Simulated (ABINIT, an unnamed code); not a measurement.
# MgS (F-43m): G0W0 with ABINIT, start to end, part 3 of 3

Wanted: ground state, empty states, screening and self-energy for MgS (F-43m).

ABINIT 10.8.3.22 (patched build); LDA and many-body steps on it, plane waves. Known limits of the many-body steps: not at the basis limit; coarse k mesh.

So far. Step 4 (Empty states on the mesh, 4×4×4 mesh, 34 bands): On this mesh the gap is 3.165 eV. Step 5 (Screening, 4×4×4 mesh, 30 bands, screening to 98 eV): Local fields lower ε∞ by 15 %. On a Γ-centred mesh this coarse the value itself is usually too large, while a short band sum pulls it down.

**6. Self-energy, 4×4×4 mesh, 30 bands, screening to 98 eV**

The self-energy is evaluated for the states that the input lists, and the levels follow from it, in one-shot runs by the linearised quasiparticle equation.

This step: G0W0 on LDA, plane waves, norm-conserving pseudopotentials.

run.abi reads:

```
acell 3*1.0 Angstrom
rprim 
  -0.000000000000 2.833120046800 2.833120046800
  2.833120046800 -0.000000000000 2.833120046800
  2.833120046800 2.833120046800 -0.000000000000
ntypat 2
znucl 12 16
natom 2
typat 1 2
xred 
  0.000000000000 0.000000000000 0.000000000000
  0.750000000000 0.750000000000 0.750000000000
pp_dirpath "pseudos"
pseudos "Mg.upf, S.upf"
ecut 38
ngkpt 4 4 4
nshiftk 1
shiftk 0 0 0
kptopt 1
chksymbreak 0
istwfk *1
occopt 1
irdwfk 1
optdriver 4
nband 30
gwcalctyp 0
ecutsigx 38
symsigma 1
nkptgw 1
kptgw 
  0.0000000000 0.0000000000 0.0000000000
bdgw 
  6 12
ecuteps 3.6
irdscr 1
ppmodel 1
indata_prefix "in"
outdata_prefix "out"
tmpdata_prefix "tmp"
```

Started as:

```
> abinit run.abi > log
```

Numbers of over 12 decimals in the logs are rounded to 6 here.

Log:

```text
.Version 10.8.3.22 of ABINIT. v10.8.2 released Aug 2026.

 Symmetries : space group F-4 3 m (#216); Bravais cF (face-center cubic)
[... echo of the input left out ...]
== DATASET  1 ==================================================================
-   mpi_nproc: 1, omp_nthreads: -1 (-1 if OMP is not activated)

--- !DatasetInfo
iteration_state: {dtset: 1, }
dimensions: {natom: 2, nkpt: 8, mband: 30, nsppol: 1, nspinor: 1, nspden: 1, mpw: 3479, }
cutoff_energies: {ecut:  38.0, pawecutdg:  -1.0, }
electrons: {nelect:   1.60000000E+01, charge:   0.00000000E+00, occopt:   1.00000000E+00, tsmear:   1.00000000E-02, }

 SIGMA: Calculation of the GW corrections

 Based on a program developped by R.W. Godby, V. Olevano, G. Onida, and L. Reining.
 Incorporated in ABINIT by V. Olevano, G.-M. Rignanese, and M. Torrent.
.Using double precision arithmetic ; gwpc =  8

[... cell and pseudopotentials left out ...]
--------------------------------------------------------------------------------

 ==== K-mesh for the wavefunctions ====
 Number of points in the irreducible wedge :     8
[... list of points left out ...]
 Together with 24 symmetry operations and time-reversal symmetry
 yields    64 points in the full Brillouin Zone.

 ==== Q-mesh for screening function ====
 Number of points in the irreducible wedge :     8
[... list of points left out ...]
 Together with 24 symmetry operations and time-reversal symmetry
 yields    64 points in the full Brillouin Zone.

 vcoul_init : cutoff-mode = AUXILIARY_FUNCTION
 q-points for optical limit:   1
     1)      0.000010    0.000020    0.000030
 setmesh: FFT mesh size selected  =    45x   45x   45
          total number of points  =        91125

 Number of electrons calculated from density =   16.0000; Expected =   16.0000
 average of density, n =  0.052131
 r_s =    1.6606
 omega_plasma =   22.0244 [eV]

 === KS Band Gaps ===
  >>>> For spin  1
   Minimum direct gap =   3.1654 [eV], located at k-point      :   0.0000  0.0000  0.0000
   Fundamental gap    =   3.1654 [eV], Top of valence bands at :   0.0000  0.0000  0.0000
                                       Bottom of conduction at :   0.0000  0.0000  0.0000
 SIGMA fundamental parameters:
 PLASMON POLE MODEL  1
 number of plane-waves for SigmaX                 3479
 number of plane-waves for SigmaC and W            113
 number of plane-waves for wavefunctions          3479
 number of bands                                    30
 number of independent spin polarizations            1
 number of spinorial components                      1
 number of k-points in IBZ                           8
 number of q-points in IBZ                           8
 number of symmetry operations                      24
 number of k-points in BZ                           64
 number of q-points in BZ                           64
 number of frequencies for dSigma/dE                 9
 frequency step for dSigma/dE [eV]                0.25
 number of omega for Sigma on real axis              0
 max omega for Sigma on real axis  [eV]           0.00
 zcut for avoiding poles [eV]                     0.10

 EPSILON^-1 parameters (SCR file):
 dimension of the eps^-1 matrix on file            113
 dimension of the eps^-1 matrix used               113
 number of plane-waves for wavefunctions          3479
 number of bands                                    30
 number of q-points in IBZ                           8
 number of frequencies                               2
 number of real frequencies                          1
 number of imag frequencies                          1

 matrix elements of self-energy operator (all in [eV])

 Perturbative Calculation

--- !SelfEnergy_ee
iteration_state: {dtset: 1, }
kpoint     : [   0.000,    0.000,    0.000, ]
spin       : 1
KS_gap     :    3.165
QP_gap     :    4.902
Delta_QP_KS:    1.736
data: !SigmaeeData |
     Band     E0 <VxcDFT>   SigX SigC(E0)      Z dSigC/dE  Sig(E)    E-E0       E
        6   1.305 -12.870 -16.221   2.423   0.782  -0.279 -13.596  -0.726   0.579
        7   1.305 -12.870 -16.221   2.423   0.782  -0.279 -13.596  -0.726   0.579
        8   1.305 -12.870 -16.221   2.423   0.782  -0.279 -13.596  -0.726   0.579
        9   4.470  -9.360  -5.069  -3.055   0.819  -0.222  -8.349   1.011   5.481
       10   9.041 -10.175  -4.841  -3.388   0.813  -0.230  -8.593   1.582  10.623
       11   9.041 -10.175  -4.841  -3.388   0.813  -0.230  -8.593   1.582  10.623
       12   9.041 -10.175  -4.841  -3.388   0.813  -0.230  -8.593   1.582  10.623

== END DATASET(S) ==============================================================
================================================================================

 -outvars: echo values of variables after computation  --------
           etotal      0.0000000000E+00
            nband          30
             nkpt           8
          spgroup         216
 [... the other variables as echoed above ...]

 Calculation completed.
```

This step gave:

```
G0W0 gap on the points computed              : 4.902 eV
starting gap on the mesh                     : 3.165 eV
k of the valence top                         : 0, 0, 0
k of the conduction bottom                   : 0, 0, 0
Z at the valence top                         : 0.782
Z at the conduction bottom                   : 0.819
least direct G0W0 gap on the computed points : 4.902 eV
```

The gap on the mesh goes from 3.17 eV to 4.90 eV, a correction of +1.74 eV.

Limits: finite bands, cutoff and mesh; coarse k mesh. v1 is the top filled band, c1 the lowest empty one. Levels before and after the correction, in eV, zero at the valence-band top of each column:

```tsv
	conduction bottom	valence top
Kohn-Sham	3.17	0.00
G0W0	4.90	0.00
```

```tsv
	level	energy (eV)
Kohn-Sham	Γ v3-v1	0.000
Kohn-Sham	Γ c1	3.165
Kohn-Sham	Γ c2-c4	7.736
G0W0	Γ v3-v1	0.000
G0W0	Γ c1	4.902
G0W0	Γ c2-c4	10.044
```

**8. Outcome**

| Item | Value |
| --- | --- |
| LDA gap | 3.17 eV, direct |
| G0W0 gap on the mesh | 4.90 eV |
| GW settings | 4×4×4 mesh, 30 bands, screening to 98 eV, Godby-Needs plasmon pole |
| known limits | not at the basis limit; coarse k mesh |

What this shows: G0W0 moves the gap on the mesh from 3.17 eV to 4.90 eV (+1.74 eV), with Z of 0.78 and 0.82 at the edges. Local fields lower the RPA ε∞ on this mesh from 5.14 to 4.36; a Γ-centred mesh this coarse tends to raise both, most where the direct gap is narrow, while a short band sum lowers them. Only 1 of the mesh's irreducible points was corrected, so a valley elsewhere could overtake. The dearest step here is «bands along the symmetry lines». Bands and cutoff are finite, so the gap is not at the basis limit. The miss can reach some tenths of an eV and take either sign; the mesh is an error of its own. In the G0W0 run levels were corrected at 1 k point alone, so a gap called «on the mesh» is the least over those, and an edge elsewhere would be missed. The 4×4×4 mesh is coarse for this cell, which bears on the long-range parts of exchange and screening.

[Paths, hosts, dates, memory and timing lines, banners, echoed tables and standing remarks are left out of the program output.]

[Logs are printed without paths, hosts, clocks, repeated set-up lines and the standing remarks that a program may print on its own settings, such as how far it seeks lower states.]

[Runs of the session that timed out or met a known fault of the program may be left out.]

[Hosts, paths, dates, database ids (printed as entryN), source tags and the programs' standing remarks are cut or masked in the printed files.]

[G0W0 gaps are taken among the corrected bands and points alone; a level outside them can change the order at an edge.]

[Where the unnamed code stands beside ABINIT at settings called matched, ABINIT's density can come from a denser mesh and the files from another edition; pairs whose starting gaps differed by over 0.03 eV were left out, so agreement reads better than it is.]
